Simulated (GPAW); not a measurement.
## Near-edge structure at the Se K edge of Cu2Se (Berzelianite, F-43m)

What does one-electron theory with a core hole give for the Se K edge of Cu2Se (Berzelianite, F-43m)?

Calculated with GPAW 26.7.0; X-ray absorption from dipole matrix elements to empty bands, plane-wave PAW PBE.

The database entry behind the starting cell is an old determination (1945), so it need not match the best structure at ambient conditions.

**1. Set-up**

It takes space group F-43m (No. 216, cubic). Conventional cell: a = 5.840 Å, b = 5.840 Å, c = 5.840 Å, α = 90.00°, β = 90.00°, γ = 90.00°. Nearest to Se lie 10 Cu at 2.53 to 2.92 Å. Nearest to Cu lie 4 Cu at 2.53 Å and 6 Se at 2.92 Å. Cu has 4 Se at 2.53 Å and 4 Cu at 2.53 Å nearest. Farther neighbours and most contacts between anions are not listed.

**2. The field without a hole**

The ground state comes first: it tells whether the system has a gap, which decides how the excited electron is treated.

The input, scf.py:

```python
import numpy as np
from ase import Atoms
from ase.parallel import parprint, paropen
from gpaw import GPAW, PW, FermiDirac, Mixer, MixerDif, setup_paths
from gpaw.test import gen
setup_paths.insert(0, '.')
gen('Se', name='nch1s', xcname='PBE', corehole=(1, 0, 0), write_xml=True)
from gpaw.mpi import world
world.barrier()

atoms = Atoms('SeCu2',
    cell=[[0, 2.92, 2.92],
     [2.92, 0, 2.92],
     [2.92, 2.92, 0]],
    scaled_positions=[[0, 0, 0],
     [0.5, 0.5, 0.5],
     [0.75, 0.75, 0.75]],
    pbc=True)
atoms.calc = calc = GPAW(legacy_gpaw=True, mode=PW(430), xc='PBE', setups={0: 'nch1s'},
    kpts={'size': (7, 7, 7), 'gamma': True}, occupations=FermiDirac(0.05),
    charge=0, mixer=Mixer(0.1, 5, 50), maxiter=150,
    convergence={'density': 0.0001}, txt='scf.txt')
energy = atoms.get_potential_energy() + calc.get_reference_energy()
ef = calc.get_fermi_level()
out = dict(energy=energy, fermi=ef, forces=atoms.get_forces().tolist())
parprint(f'all-electron energy {energy:.4f} eV, Fermi level {ef:.4f} eV')
ev = np.array([[calc.get_eigenvalues(k, s) for k in range(len(calc.get_ibz_k_points()))] for s in range(calc.get_number_of_spins())])
out['homo'], out['lumo'], out['counts'] = ev[ev < ef].max(), ev[ev > ef].min(), sorted(set((ev < ef).sum((0, 2)).tolist()))
out['filled'] = (ev[:, 0] < ef).sum(1).tolist()
import json
with paropen('out.json', 'w') as f:
    json.dump(out, f)
```

Launch:

```bash
$ OMP_NUM_THREADS=1 mpirun -n 4 gpaw python scf.py
```

Numbers of over 12 decimals in the logs are rounded to 6 here.

The log of the run:

```text
Input parameters:
  convergence: {density: 0.0001}
  kpts: {gamma: True,
         size: (7, 7, 7)}
  maxiter: 150
  mixer: {backend: pulay,
          beta: 0.1,
          method: separate,
          nmaxold: 5,
          weight: 50}
  mode: {ecut: 430.0,
         name: pw}
  occupations: {fixmagmom: False,
                name: fermi-dirac,
                width: 0.05}
  setups: {0: nch1s}
  xc: PBE

Initialize ...

[... PAW data sets ...]

Reference energy: -156146.436659  # eV

Spin-paired calculation

[... convergence settings ...]
Symmetries present (total): 24
  [... symmetry matrices ...]

343 k-points: 7 x 7 x 7 Monkhorst-Pack grid
20 k-points in the irreducible part of the Brillouin zone
       k-points in crystal coordinates                weights
   0:     0.00000000    0.00000000    0.00000000          1/343
   1:     0.14285714    0.14285714    0.00000000          6/343
   2:     0.14285714    0.14285714    0.14285714          8/343
   3:     0.28571429    0.14285714    0.14285714         12/343
   4:     0.28571429    0.28571429    0.00000000          6/343
   5:     0.28571429    0.28571429    0.14285714         24/343
   6:     0.28571429    0.28571429    0.28571429          8/343
   7:     0.42857143   -0.28571429   -0.28571429         12/343
   8:     0.42857143    0.28571429   -0.42857143         48/343
   9:     0.42857143    0.28571429   -0.28571429         24/343
          ...
  19:     0.42857143    0.42857143    0.42857143          8/343

Wave functions: Plane wave expansion
  Cutoff energy: 430.000 eV
  Number of coefficients (min, max): 965, 1018
  Pulay-stress correction: 0.000000 eV/Ang^3 (de/decut=0.000000)
  Using FFTW library
  Wavefunction extrapolation:
    Improved wavefunction reuse through dual PAW basis

Occupation numbers: Fermi-Dirac:
  width: 0.0500  # eV

Eigensolver
   Davidson(niter=2)

Densities:
  Coarse grid: 20*20*20 grid
  Fine grid: 40*40*40 grid
  Total Charge: 0.000000

Density mixing:
  Method: separate
  Backend: pulay
  Linear mixing parameter: 0.1
  old densities: 5
  Width of damping distribution: 1.1
  Damping of long wavelength oscillations: 50

[... Hamiltonian set-up ...]
Number of atoms: 3
Number of atomic orbitals: 22
Number of bands in calculation: 21
Number of valence electrons: 28
Bands to converge: occupied

... initialized

Initializing position-dependent things.

Density initialized from atomic densities
Creating initial wave functions:
  21 bands from LCAO basis set

                     Cu

                Cu

       Se

Atomic positions and initial magnetic moments

Positions:
   0 Se     0.000000    0.000000    0.000000    ( 0.0000,  0.0000,  0.0000)
   1 Cu     2.920000    2.920000    2.920000    ( 0.0000,  0.0000,  0.0000)
   2 Cu     4.380000    4.380000    4.380000    ( 0.0000,  0.0000,  0.0000)

Unit cell:
           periodic     x           y           z      points  spacing
  1. axis:    yes    0.000000    2.920000    2.920000    20     0.1686
  2. axis:    yes    2.920000    0.000000    2.920000    20     0.1686
  3. axis:    yes    2.920000    2.920000    0.000000    20     0.1686

  Lengths:   4.129504   4.129504   4.129504
  Angles:   60.000000  60.000000  60.000000

Effective grid spacing dv^(1/3) = 0.1839

iter:   1   -11.725814
iter:   2   -10.827753   -1.72  -1.34
iter:   3   -10.602987   -1.76  -1.52
iter:   4   -10.590569   -2.63  -1.67
iter:   5   -10.579132   -3.31  -1.96
iter:   6   -10.577966c  -4.01  -2.89
iter:   7   -10.578538c  -3.88  -2.91
iter:   8   -10.577753c  -4.25  -3.11
iter:   9   -10.577772c  -5.78  -3.78
iter:  10   -10.577751c  -6.55  -3.93
iter:  11   -10.577732c  -6.00  -4.00
iter:  12   -10.577732c  -7.47c -4.39c

Converged after 12 iterations.

Dipole moment: (2.318271, 2.318271, 2.318271) |e|*Ang

Energy contributions relative to reference atoms: (reference = -156146.436659)

Kinetic:        -10.343034
Potential:       +6.751236
External:        +0.000000
XC:              -7.224733
Entropy (-ST):   -0.005085
Local:           +0.241341
SIC:             +0.000000
--------------------------
Free energy:    -10.580274
Extrapolated:   -10.577732

Showing only first 2 kpts
 Kpt  Band  Eigenvalues  Occupancy
  0    12      6.53939    1.97650
  0    13      6.53939    1.97649
  0    14      6.53939    1.97649
  0    15     12.12744    0.00000

  1    12      6.30971    1.99976
  1    13      6.30971    1.99976
  1    14      7.57218    0.00000
  1    15     10.90904    0.00000

Fermi level: 6.76099

No gap
No difference between direct/indirect transitions

Forces in eV/Ang:
  0 Se    0.00000    0.00000    0.00000
  1 Cu    0.00000    0.00000   -0.00000
  2 Cu    0.00000   -0.00000    0.00000
Scalar-relativistic atomic PBE calculation for Se (Selenium, Z=34)
Core hole in 1s state (1s occupation: 2.0)
600 radial gridpoints.
|------------------------------------------------|
|------------------------------------------------|
[... the atom generator's iteration count ...]

Energy contributions:
-------------------------
Kinetic:    +2477.789467
XC:           -87.790224
Potential:  -4819.259293
-------------------------
Total:      -2429.260050

state      eigenvalue         ekin         rmax
-----------------------------------------------
1s^2.0 :  -459.242753   587.200225        0.029
2s^2.0 :   -59.035804   114.329805        0.165
2p^6.0 :   -51.951958   111.151680        0.132
3s^2.0 :    -7.842399    26.895981        0.502
3p^6.0 :    -5.622421    24.303443        0.500
3d^10.0:    -1.952373    19.200755        0.453
4s^2.0 :    -0.634914     3.625453        1.511
4p^4.0 :    -0.239319     2.237064        1.809
-----------------------------------------------
(units: Bohr and Hartree)

Generating PAW setup
Kinetic energy of the core from tauc = 2492.234148
Cutoffs:
rc(s)=1.600
rc(p)=1.900
rc(d)=1.600
rc(vbar)=1.440
rc(comp)=1.600
rc(nct)=1.900

Kinetic energy of the core states: 2461.590304
Charge: 0.0
Core electrons: 28.0
Valence electrons: 6.0
Pseudo-core charge: 1.078259
Shape function alpha=3.906
Pseudo-electron charge 7.368440
state    eigenvalue         norm
--------------------------------
4s(2) :    -0.634914     1.091049
*s    :     0.365086
4p(4) :    -0.239319     1.027021
*p    :     0.760681
*d    :     0.000000
--------------------------------

Diagonalizing with gridspacing h=0.050

state   all-electron     PAW
-------------------------------
4s:      -0.634914    -0.635422
4p:      -0.239319    -0.239692
*d:                    0.039336
*f:                    0.072876
-------------------------------
all-electron energy -156157.0144 eV, Fermi level 6.7610 eV
```

Run time: 4 s. Hardware: 4 MPI ranks of Arm Neoverse V2, shared host; peak memory 0.17 GiB.

The mesh shows no gap, so the system is treated as a metal and the core electron is put at the Fermi level (neutral cell).

**3. Spectrum without a core hole, **

Without a hole the spectrum is the empty density of states of the right symmetry on the absorber, weighted by matrix elements. It needs only the small cell and serves as the baseline. The data set with a hole of occupation 0 only carries the core orbital.

The input, xas.py:

```python
import numpy as np
from ase import Atoms
from ase.parallel import parprint, paropen
from gpaw import GPAW, PW, FermiDirac, Mixer, MixerDif, setup_paths
from gpaw.test import gen
setup_paths.insert(0, '.')
gen('Se', name='nch1s', xcname='PBE', corehole=(1, 0, 0), write_xml=True)
from gpaw.mpi import world
world.barrier()

atoms = Atoms('SeCu2',
    cell=[[0, 2.92, 2.92],
     [2.92, 0, 2.92],
     [2.92, 2.92, 0]],
    scaled_positions=[[0, 0, 0],
     [0.5, 0.5, 0.5],
     [0.75, 0.75, 0.75]],
    pbc=True)
atoms.calc = calc = GPAW(legacy_gpaw=True, mode=PW(430), xc='PBE', setups={0: 'nch1s'},
    kpts={'size': (10, 10, 10), 'gamma': True}, occupations=FermiDirac(0.1),
    charge=0, mixer=Mixer(0.1, 5, 50), maxiter=150,
    convergence={'density': 0.0001}, txt='scf.txt')
energy = atoms.get_potential_energy() + calc.get_reference_energy()
ef = calc.get_fermi_level()
out = dict(energy=energy, fermi=ef, forces=atoms.get_forces().tolist())
parprint(f'all-electron energy {energy:.4f} eV, Fermi level {ef:.4f} eV')
ev = np.array([[calc.get_eigenvalues(k, s) for k in range(len(calc.get_ibz_k_points()))] for s in range(calc.get_number_of_spins())])
out['homo'], out['lumo'], out['counts'] = ev[ev < ef].max(), ev[ev > ef].min(), sorted(set((ev < ef).sum((0, 2)).tolist()))
out['filled'] = (ev[:, 0] < ef).sum(1).tolist()

from ase.units import Ha
from gpaw.xas import dipole_matrix_elements
nb = int(calc.get_number_of_electrons() / 2) + 33
top = nb
nscf = calc.fixed_density(kpts={'size': (5, 5, 5), 'gamma': True},
    convergence={'eigenstates': 1.0}, txt='nscf.txt')
nscf.diagonalize_full_hamiltonian(nbands=nb)
cell = atoms.cell.array
ops = [cell.T @ U.T @ np.linalg.inv(cell.T) for U in nscf.wfs.kd.symmetry.op_scc]
E = np.arange(-25, 34, 0.1)
fwhm = np.interp(E, [4, 25], [2.33, 3.5])
Y, X, zero, highest = 0, 0, 1e9, 1e9
for spin in range(nscf.get_number_of_spins()):
    wfs = nscf.wfs
    A = dipole_matrix_elements(wfs.setups[0])
    eps = np.zeros((wfs.kd.nibzkpts, nb))
    d = np.zeros((3, A.shape[1], wfs.kd.nibzkpts, nb), complex)
    for kpt in wfs.kpt_u:
        if kpt.s == spin and 0 in kpt.P_ani:
            eps[kpt.k] = kpt.eps_n * Ha
            d[:, :, kpt.k] = (kpt.weight * wfs.nspins / 2) ** 0.5 * np.inner(A, kpt.P_ani[0])
    world.sum(eps)
    world.sum(d)
    T = np.einsum('amkn,bmkn->abkn', d, d.conj()).real
    T = sum(np.einsum('ai,ijkn,bj->abkn', R, T, R) for R in ops) / len(ops)
    empty = eps > ef
    zero, highest = min(zero, eps[empty].min()), min(highest, eps[:, top - 1].min())
    lines = [(eps, T, empty)] if spin == 0 else lines + [(eps, T, empty)]
for eps, T, empty in lines:
    f = np.einsum('aakn->akn', T).reshape(3, -1)
    x = eps.ravel() - zero
    w = np.interp(x, E, fwhm) / 2.35482
    g = np.exp(-0.5 * ((E[:, None] - x) / w) ** 2) / (w * (2 * np.pi) ** 0.5)
    Y = Y + (f * empty.ravel()) @ g.T
    X = X + (f * ~empty.ravel()) @ g.T
out.update(E=E.round(2).tolist(), xas=Y.tolist(), xes=X.tolist(), zero=zero, valid=highest - zero, nk=len(eps), nb=nb)
for i in range(0, len(E), 10):
    parprint(f'{E[i]:7.2f}', *(f'{v:10.3e}' for v in Y[:, i]))
import json
with paropen('out.json', 'w') as f:
    json.dump(out, f)
```

Launch:

```bash
$ OMP_NUM_THREADS=1 mpirun -n 4 gpaw python xas.py
```

The log of the run:

```text
Input parameters:
  convergence: {density: 0.0001}
  kpts: {gamma: True,
         size: (10, 10, 10)}
  maxiter: 150
  mixer: {backend: pulay,
          beta: 0.1,
          method: separate,
          nmaxold: 5,
          weight: 50}
  mode: {ecut: 430.0,
         name: pw}
  occupations: {fixmagmom: False,
                name: fermi-dirac,
                width: 0.1}
  setups: {0: nch1s}
  xc: PBE

Initialize ...

[...]
Kinetic:        -10.434562
Potential:       +6.905611
External:        +0.000000
XC:              -7.177925
Entropy (-ST):   -0.025389
Local:           +0.243344
SIC:             +0.000000
--------------------------
Free energy:    -10.488919
Extrapolated:   -10.476225

Showing only first 2 kpts
 Kpt  Band  Eigenvalues  Occupancy
[...]
1    14      7.99762    0.00002
  1    15     10.39654    0.00000

Fermi level: 6.83717

No gap
No difference between direct/indirect transitions
[key lines of the parts left out:]
Converged after 3 iterations.
Dipole moment: (2.318702, 2.318702, 2.318702) |e|*Ang
```

Elapsed: 16 s, on 4 MPI ranks; peak memory 0.16 GiB.

The run ended with an error.

The program stopped, so this step gives no result.

**4. Reference energy of the supercell**

The photon energy needs a difference of total energies, so the cell and mesh of the coming hole run are first run without a hole.

Changes to scf.py since step 2:

```diff
@@ -10,12 +10,27 @@
 
-atoms = Atoms('SeCu2',
-    cell=[[0, 2.92, 2.92],
-     [2.92, 0, 2.92],
-     [2.92, 2.92, 0]],
+atoms = Atoms('Se6Cu12',
+    cell=[[2.92, 5.84, 2.92],
+     [5.84, -2.92, -2.92],
+     [2.92, 2.92, -5.84]],
     scaled_positions=[[0, 0, 0],
+     [0.5, 0.16666667, 0.16666667],
+     [0, 0.33333333, 0.33333333],
      [0.5, 0.5, 0.5],
-     [0.75, 0.75, 0.75]],
+     [0, 0.66666667, 0.66666667],
+     [0.5, 0.83333333, 0.83333333],
+     [0.75, 0.25, 0.75],
+     [0.25, 0.41666667, 0.91666667],
+     [0.75, 0.58333333, 0.08333333],
+     [0.25, 0.75, 0.25],
+     [0.75, 0.91666667, 0.41666667],
+     [0.25, 0.08333333, 0.58333333],
+     [0.125, 0.375, 0.625],
+     [0.625, 0.54166667, 0.79166667],
+     [0.125, 0.70833333, 0.95833333],
+     [0.625, 0.875, 0.125],
+     [0.125, 0.04166667, 0.29166667],
+     [0.625, 0.20833333, 0.45833333]],
     pbc=True)
 atoms.calc = calc = GPAW(legacy_gpaw=True, mode=PW(430), xc='PBE', setups={0: 'nch1s'},
-    kpts={'size': (7, 7, 7), 'gamma': True}, occupations=FermiDirac(0.05),
+    kpts={'size': (3, 3, 3), 'gamma': True}, occupations=FermiDirac(0.1),
     charge=0, mixer=Mixer(0.1, 5, 50), maxiter=150,
```

Launch:

```bash
$ OMP_NUM_THREADS=1 mpirun -n 4 gpaw python scf.py
```

The log of the run:

```text
Input parameters:
  convergence: {density: 0.0001}
  kpts: {gamma: True,
         size: (3, 3, 3)}
  maxiter: 150
  mixer: {backend: pulay,
          beta: 0.1,
          method: separate,
          nmaxold: 5,
          weight: 50}
  mode: {ecut: 430.0,
         name: pw}
  occupations: {fixmagmom: False,
                name: fermi-dirac,
                width: 0.1}
  setups: {0: nch1s}
  xc: PBE

Initialize ...

[...]
4s(2) :    -0.634914     1.091049
*s    :     0.365086
4p(4) :    -0.239319     1.027021
*p    :     0.760681
*d    :     0.000000
--------------------------------

Diagonalizing with gridspacing h=0.050

state   all-electron     PAW
-------------------------------
4s:      -0.634914    -0.635422
4p:      -0.239319    -0.239692
*d:                    0.039336
*f:                    0.072876
-------------------------------
all-electron energy -936942.0897 eV, Fermi level 6.8613 eV
[key lines of the parts left out:]
Converged after 16 iterations.
Dipole moment: (-4.906252, -4.097745, -4.906252) |e|*Ang
Free energy:    -63.514543
Fermi level: 6.86132
```

It took 58 s on 4 MPI ranks; peak memory 0.29 GiB; 3.8 min of CPU time.

Reference energy: -936942.090 eV with the cores included.

(Part 1 of 3 ends here.)

[Banner, clock and machine lines of the logs are left out without a mark of their own.]

[Logs are printed without paths, hosts, clocks, repeated set-up lines and the standing remarks that a program may print on its own settings, such as how far it seeks lower states.]

[Hosts, paths, dates, database ids (printed as entryN), source tags and the programs' standing remarks are cut or masked in the printed files.]

[Lists of maxima count a maximum above −3 eV only where it reaches 4 % of the highest in the window and stands out from its surroundings by 2 % of it (1.5 % where it reaches 55 %); shoulders and weaker maxima are passed over, and of the rest the first, up to two pre-edge ones and the few strongest are named.]
